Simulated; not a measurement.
# C (Fd-3m): NVH, q = −1, part 2 of 2

One charge state (−1) of a complex in C (Fd-3m), run in a cell of 64 host atoms with 1 site emptied, 1 N put on a site of the host and 1 H added.

Plane-wave PAW DFT, r2SCAN; relaxation and single points of a defect supercell at fixed charge in a uniform background.

So far. Step 2 (Relaxation, r2SCAN): Neighbours of the added atoms: H64: C23 1.06, C60 1.94, C38 1.94 Å.

### 3. Single point on the relaxed structure

Level of this step: plane-wave PAW DFT, r2SCAN; single point of a charged defect supercell on the structure relaxed with r2SCAN.

The relaxed structure is kept and the sampling changed to a 2×2×2 shifted mesh. This run also reports how far each state near the gap is spread, and the spin density at the nuclei.

The sampling is now a 2×2×2 shifted mesh.

File qm1_M1.point/input.yaml:

```yaml
crystal:
  checkpoint: "../qm1_M1.relax_smeared.run"
  host: checkpoint
total_charge: -1
basis:
  ecutwfc: 500
  xc_grid: 2
hamiltonian:
  xc: r2scan
kpoints:
  mp_grid: { grid: [2, 2, 2], shift: [0.5, 0.5, 0.5] }
magnetization:
  spin_polarized: true
  initial_magnetization: 1
  spin_locking: { lock_magnetization: hard }
scf:
  occupations: { method: fermi_dirac, width: 0.01 }
  max_iter: 100
output:
  forces: true
  eigenvalues: true
  charged_corrections:
    epsilon: 5.88
    static_epsilon: 5.88
    defect_position: [0.4375, 0.4375, 0.5625]
  eigenstates: { localisation: true }
  populations: true
  efg: {}
  band_densities: [{ bands: [v1, v1] }, { bands: [c1, c1] }]
  write_density: true
  write_potential: true
  volumetric_format: npy
checkpoint:
  read: "../qm1_M1.relax_smeared.run"
  write: "../qm1_M1.point.run"
  compress: false
  write_wavefunctions: false
  write_every: 100000
```

Launch:

```
$ dft run input.yaml --threads 4 --pin off --max-ram 9420MiB --backend cpu --events-out ev --progress --plain --runs-dir out
```

Numbers of over 12 decimals in the logs are rounded to 6 here.

What it wrote:

```text
[...]
crystal.checkpoint: the structure is that of <dir>, a `relax` run, at its step 6: its result, under r2scan at a charge of -1 e; 64 atoms read, 0 with a starting moment; crystal.structure_sha256 for this input is
[...]
Crystal: 64 atoms, lattice volume = 360.997 Å³
Basis set: ecut = 500 eV, 9093 PW (Γ), exchange–correlation on 108×108×108 points (8 copies of the dense FFT grid, shifted against one another)
Bands: 192, of which v1, the nominal top of the filled ones, is band 128 counted from 1 (127 counted from 0)
Symmetry: 1 space group operations
[...]
k-points: 4 of 8 (time reversal used)
[...]
Stability of the state it starts from, as read at its close in the collinear treatment: not read, because the mixer in use, unlike msr1, does not test its closes by its own steps (another_mixer); its run was given moments
Starting moments: Σ|m| = 1 μB on 64 of 64 sites; this step starts from the density that it was given
[...]
SCF iter  11: F=-15977.488111 eV  HF=-15977.488111 eV  |F-HF|=2.91e-9  |Δ(HF+E_count)|=   9.26e-9  Δρ=1.07e-6 (↑7.20e-7 ↓1.07e-6)  dr2=1.14e-8  dr2_τ=8.05e-11  dr2_m=3.67e-10  M=1.000 μB ∫|m|=1.228 μB  ethr=4.83e-12  ⟨swp⟩=7.8  Hψ=6569  notcnv=0
SCF 1 converged in 11 iterations: F = -15977.488111 eV  dr2 = 1.14e-8
[...]
this state was not tested for a lower state beside it, because the mixer in use, unlike msr1, does not test its closes by its own steps (another_mixer; see scf.mixing.algorithm and scf.lower_state_search)
SCF converged after 11 iterations
Magnetization: 1.0000 μB (128.0000 up, 127.0000 down)
Absolute magnetization: 1.2283 μB (∫|ρ↑−ρ↓|, with the PAW one-centre terms)
[...]
Per-site moments (μB) at R_I (Å): [(-0.000238946, 0.636402), (-0.00129874, 0.634762), (-0.00065348, 0.633860), [... 61 left out ...]
Free energy (F): -15977.488111 eV
[...]
Internal energy: -15977.488111 eV  (E = F + TS)
E sigma→0 (E₀):  -15977.488111 eV
Fermi energy:    15.298008 (↑ 16.505119, ↓ 15.262966) eV
[...]
--- Forces (eV/Å), atoms counted from 1 ---
  atom   1  C      0.00847958    -0.00121557     0.00174113
  atom   2  C      0.02266198     0.01731358     0.01907077
  [... 4 atoms left out ...]
  atom   7  C     -0.05657557     0.04339614    -0.04108589
  [... 4 atoms left out ...]
  atom  12  C     -0.01159931    -0.03975792    -0.03902832
  [... 3 atoms left out ...]
  atom  16  N      0.31086300     0.27938148    -0.27781102
  [... 6 atoms left out ...]
  atom  23  C     -0.13297614     0.02342863    -0.01894578
  [... 3 atoms left out ...]
  atom  27  C     -0.01240059     0.03911023     0.03996074
  [... 6 atoms left out ...]
  atom  34  C      0.02772418    -0.16204708    -0.16978489
  [... 3 atoms left out ...]
  atom  38  C     -0.23342113     0.41000555     0.45306830
  [... 3 atoms left out ...]
  atom  42  C      0.06915638    -0.04366154     0.04166478
  [... 17 atoms left out ...]
  atom  60  C     -0.23318582    -0.44984069    -0.40710005
  [... 3 atoms left out ...]
  atom  64  H      0.27801426    -0.22487779     0.22160982
  max |Σ_I F_I| component: 3.60e-3 eV/Å
--- PAW observables at the nuclei: V_zz in 10²¹ V/m², potentials from the cell's mean, atoms counted from 1 ---
  [... 12 lines on atoms farther from the defect left out ...]
  atom   7  C  V_zz =    -0.382767   η = 0.9153   by run symmetry: allowed
            electrostatic potential = -418.595539 V   contact ρ = 864.202591 e/Å³   contact ρ_s (e/Å³): all electrons +0.031645, valence +0.035469
  [... 8 lines on atoms farther from the defect left out ...]
  atom  12  C  V_zz =    +1.836401   η = 0.0516   by run symmetry: allowed
[...]
atom  16  N  V_zz =   -14.529884   η = 0.0051   by run symmetry: allowed
[...]
atom  23  C  V_zz =    -3.341974   η = 0.0080   by run symmetry: allowed
[...]
atom  27  C  V_zz =    +1.836376   η = 0.0514   by run symmetry: allowed
[...]
atom  34  C  V_zz =    -0.981302   η = 0.2708   by run symmetry: allowed
[...]
atom  38  C  V_zz =    -3.338039   η = 0.0965   by run symmetry: allowed
[...]
atom  42  C  V_zz =    +1.854322   η = 0.0501   by run symmetry: allowed
[...]
atom  60  C  V_zz =    -3.344215   η = 0.0965   by run symmetry: allowed
[...]
atom  64  H  V_zz =    +2.488339   η = 0.0271   by run symmetry: allowed
[...]
--- Charged-cell corrections in eV (Makov–Payne, q = -1.000 e, ε = 5.880) ---
[...]
E_corr1          = +0.487920  (monopole, q²α_M/2εL)
[...]
--- Band table (eV; the first three rows and the last of 8) ---
[...]
[... further k-points left out ...]
--- Löwdin populations: 64 sites ---
  site symbol       q [e]    m [muB]
     0      C      3.9975    -0.0006
     1      C      3.9970    -0.0023
  [... 4 atoms left out ...]
     6      C      3.9930     0.0060
  [... 4 atoms left out ...]
    11      C      3.8946     0.0009
  [... 3 atoms left out ...]
    15      N      5.2312     0.0018
  [... 6 atoms left out ...]
    22      C      4.1814    -0.0042
  [... 3 atoms left out ...]
    26      C      3.8946     0.0009
  [... 6 atoms left out ...]
    33      C      3.9870    -0.0158
  [... 3 atoms left out ...]
    37      C      4.2054     0.4323
  [... 3 atoms left out ...]
    41      C      3.8895    -0.0013
  [... 17 atoms left out ...]
    59      C      4.2058     0.4313
  [... 3 atoms left out ...]
    63      H      0.7768    -0.0033
  spilling = 0.004183 (of n_electrons = 255.000000)
--- Band densities, each state counted as filled ---
  window                                       electrons  max residual (eV)  cut levels
  bands: [v1, v1]                    1.000000 + 1.000000             1.3e-4           0
  bands: [c1, c1]                    1.000000 + 1.000000             2.0e-4           0
```

Wall time 3 min (4 threads of Arm Neoverse N1, shared host); peak memory 2.3 GiB; 11 min of CPU time.

Reading the cycles: dr2 is the Hartree energy of the density residual (eV), the measure of convergence; HF is the Harris–Foulkes estimate of the energy, which meets the free energy F at convergence.

Under r2SCAN at a 2×2×2 shifted mesh the largest force component on this structure is 0.45 eV/Å, so it isn't at rest in these settings.

States next to the filling edge at the first k-point, on the run's own zero (eigenstates.tsv). The participation number counts the atoms that a state is spread over, of 64; bands count from 0.

```csv
spin,band,energy (eV),occupation,participation,largest share on,share
down,121,10.909,1.00,54.4,C44,0.03
down,122,11.071,1.00,54.8,C51,0.03
down,123,11.787,1.00,27.0,N16,0.15
down,124,12.122,1.00,56.9,C48,0.03
down,125,12.847,1.00,12.7,N16,0.26
down,126,14.721,1.00,7.7,C60,0.31
down,127,15.805,0.00,6.3,C38,0.34
down,128,18.240,0.00,54.3,C12,0.03
down,129,18.342,0.00,55.1,C11,0.03
down,130,18.433,0.00,54.2,C1,0.04
down,131,18.608,0.00,58.2,C24,0.02
up,122,11.057,1.00,54.9,C51,0.03
up,123,11.768,1.00,27.7,N16,0.15
up,124,12.047,1.00,54.2,C38,0.04
up,125,12.826,1.00,13.8,N16,0.24
up,126,13.782,1.00,6.6,C60,0.36
up,127,14.471,1.00,5.7,C38,0.38
up,128,18.228,0.00,54.2,C12,0.03
up,129,18.330,0.00,55.2,C11,0.03
up,130,18.415,0.00,54.4,C1,0.04
up,131,18.590,0.00,58.5,C24,0.02
up,132,18.681,0.00,60.7,C52,0.02
```

Under r2SCAN at the first k-point of a 2×2×2 shifted mesh, the highest filled state is spin down, spread over 8 of 64 atoms, and the lowest empty one, 1.08 eV above it, is spin down, spread over 6 of 64 atoms.

Valence electrons by atom (Löwdin), nearest atoms first, with the excess over far atoms of the same element, which can also hold differences between inequivalent host sites (the log counts sites from 0):

```csv
atom,distance from the centre (Å),electrons,excess
N16,0.93,5.231,-
H64,1.13,0.777,-
C42,1.92,3.889,-0.107
C12,1.93,3.895,-0.102
C27,1.94,3.895,-0.102
C23,2.05,4.181,0.185
C38,2.06,4.205,0.209
C60,2.07,4.206,0.209
```

The largest moments in the atoms' spheres: C38 0.19, C60 0.19, C37 0.02, C61 0.02, C40 0.01, C63 0.01 μB.

Contact couplings A = (2/3) μ0 ge μB gN μN ρs / (2S h), for each element's most abundant magnetic isotope:

```csv
atom,isotope,distance from the centre (Å),contact spin density (e/Å³),A (MHz)
C38,13C,2.06,1.05,175.2
C60,13C,2.07,1.05,175.0
C37,13C,4.05,0.176,29.4
C61,13C,4.06,0.176,29.3
C40,13C,4.44,0.128,21.2
C63,13C,4.45,0.127,21.2
C39,13C,4.06,0.125,20.8
C62,13C,4.07,0.125,20.8
C44,13C,2.63,-0.0955,-15.9
C58,13C,2.63,-0.0953,-15.9
```

Spin density in the bc plane at fractional x = 0.438, through the centre, with atoms of C and H within 0.45 Å of it.

Values in units of 1e-2 e/Å³, 11 rows by 16 columns, each cell a mean:
```
 0.1  0.0  0.0  0.0  0.0  0.0  0.0  0.0  0.0  0.1  0.1  0.0  0.0  0.1  0.1  0.2
 0.0  0.0  0.0  0.0  0.0  0.0  0.0  0.0  0.0  0.2  0.4  0.1 -0.1  0.1  0.1  0.0
 0.0  0.0  0.0  0.0  0.0  0.0  0.0  0.0  0.0  0.0  0.0  0.0 -0.3 -0.1  0.0  0.0
 0.0  0.0  0.0  0.0  0.0  0.0  0.1  0.1  0.4  0.6  0.1 -0.3  0.1  0.4  0.2  0.0
 0.0  0.0  0.0  0.0  0.0  0.1  0.1  0.1  0.4  1.1  1.0  0.2  0.0  0.2  0.1  0.0
-0.1  0.0  0.0  0.0  0.1  0.4  0.6  0.3  0.1  0.5  0.5  0.2  0.0  0.0  0.0 -0.1
 0.0  0.1  0.3  0.2 -0.1  0.4  1.1  1.0  0.6  0.2 -0.1  0.0  0.0  0.0  0.0  0.0
 0.0  0.0  0.2  0.2 -0.2 -0.3  0.2  0.4  0.2  0.0 -0.1  0.0  0.0  0.0  0.0  0.0
 0.0  0.0  0.0 -0.3 -0.2  0.3  0.1  0.0  0.0  0.0  0.0  0.0  0.0  0.0  0.0  0.0
 0.0  0.1  0.2  0.0 -0.1  0.3  0.3  0.1  0.0  0.0  0.0  0.0  0.0  0.0  0.0  0.0
 0.1  0.1  0.0  0.0  0.0  0.0  0.0  0.0 -0.1  0.0  0.0  0.0  0.0  0.0  0.0  0.1
```
Columns run along b (7.1 Å), rows up along c (7.1 Å). Atoms in or near the plane, at fractional coordinates: C at (0.13, 0.38), C at (0.38, 0.13), C at (0.12, 0.88), C at (0.88, 0.12), C at (0.62, 0.87), C at (0.87, 0.62), C at (0.00, 0.00), C at (0.00, 0.50), C at (0.25, 0.75), C at (0.50, 0.00), C at (0.75, 0.25), H at (0.55, 0.45).

Electrostatic potential energy in the bc plane at fractional x = 0.438, through the centre, with atoms of C and H within 0.45 Å of it. With pseudopotentials it is smooth inside the atoms' cores, unlike the true potential.

Ten even steps from '0' (-28 eV) to '9' (16 eV), each cell a mean:
```
25678999742567899974
65237999876523799987
85126889998402689999
87554468998745557999
98861037999986205899
99973146899997325678
99987643699999765237
88999864699999985026
47899988999999997455
04899999998799999872
25678999994168999974
65227999996345799987
85116899999633688999
97555479999855547899
99872048999987204899
99984256789997314678
99998752379998765237
88999851268899985016
47899975554789987455
04899998720489998862
```
Columns run along b (7.1 Å; values clipped at the 3rd and 97th percentile), rows up along c (7.1 Å). Atoms in or near the plane, at fractional coordinates: C at (0.13, 0.38), C at (0.38, 0.13), C at (0.12, 0.88), C at (0.88, 0.12), C at (0.62, 0.87), C at (0.87, 0.62), C at (0.00, 0.00), C at (0.00, 0.50), C at (0.25, 0.75), C at (0.50, 0.00), C at (0.75, 0.25), H at (0.55, 0.45).

Valence density in the bc plane at fractional x = 0.438, through the centre, with atoms of C and H within 0.45 Å of it. It is the smooth field of the valence electrons, not physical close to the nuclei.

Ten even steps from '0' (0.1 e/Å³) to '9' (1.9 e/Å³), each cell a mean:
```
78531000247852100025
57753100125775210012
25775210012577521000
12578531001257752100
01258752100125775210
00125786310002577521
10012589620001257752
21000269720000025775
52100024310000012578
75210001001210001257
78531000004852100024
57753100004985210012
25775210002577521000
12478531000247853100
00247752100025875210
00024775310002578531
10002477531001257853
21000257752100025775
52100125785210012578
75210012577521001257
```
Columns run along b (7.1 Å), rows up along c (7.1 Å). Atoms in or near the plane, at fractional coordinates: C at (0.13, 0.38), C at (0.38, 0.13), C at (0.12, 0.88), C at (0.88, 0.12), C at (0.62, 0.87), C at (0.87, 0.62), C at (0.00, 0.00), C at (0.00, 0.50), C at (0.25, 0.75), C at (0.50, 0.00), C at (0.75, 0.25), H at (0.55, 0.45).

From the caveats of place-levels on the r2SCAN run of this state at a 2×2×2 shifted mesh, each cut to its opening words:

- charge −1 (1 μB): it parts from the run at its places by a charge that spreads by about 1.5 Å along one vector (1.2 Å or more is wide), by its potential at epsilon 5.88, taken [...]
- charge −1 (1 μB): flagged: stability check not made

### 4. What came out

* charge: −1
* total moment: 1.00 μB, locked in the input
* energy gained in the first finished relaxation of this state as set up: 5.43 eV, from the start as set up
* largest displacement from the places given at the start: 0.16 Å
* atoms nearest to the centre: N 0.93, H 1.13, C 1.92, C 1.93, C 1.94, C 2.05, C 2.06, C 2.07 Å
* correction by place-levels, image charge and alignment (r2SCAN): 0.66 eV
* highest filled state at the first k-point: spin down, spread over 8 of 64 atoms
* lowest empty state at the first k-point: 1.08 eV above it, spin down, spread over 6 of 64 atoms

In words: At charge −1 the cell relaxes by 5.43 eV from its start (a figure that depends in part on that start) in its first finished relaxation; after the last one (r2SCAN) atoms stand up to 0.16 Å from the places given at the start; at the first k-point the highest filled state is spread over 8 of 64 atoms and the lowest empty one lies 1.08 eV above it. place-levels (r2SCAN) holds charge −1 at 1 μB, and puts (0/−1) at 1.89 eV above the valence top, with a gap of 4.36 eV. The energy fell by 5.428 eV from the randomly displaced start; against the sites as typed, N16 ends farthest off, by 0.16 Å, once the mean shift is taken out. Against a neutral run at the same places, place-levels reads the difference in charge as wide (1.49 Å where it is widest against the cell, wide from 1.23 Å); the carrier so read can be that of either run. Keep in mind: the images are only 7.1 Å apart; r2SCAN makes the gap too small and tends to spread out bound carriers; force components of up to 0.45 eV/Å remain in a run at the final settings.

[Logs are printed without paths, hosts, clocks, repeated set-up lines and the standing remarks that a program may print on its own settings, such as how far it seeks lower states.]

[Hosts, paths, dates, database ids (printed as entryN), source tags and the programs' standing remarks are cut or masked in the printed files.]

[A defect's name tells the site on which it was built; relaxed atoms can leave that site.]

[For some hosts the program warned that the k-mesh of the response run may be too coarse for force constants and the static dielectric constant; such warnings are not shown here.]
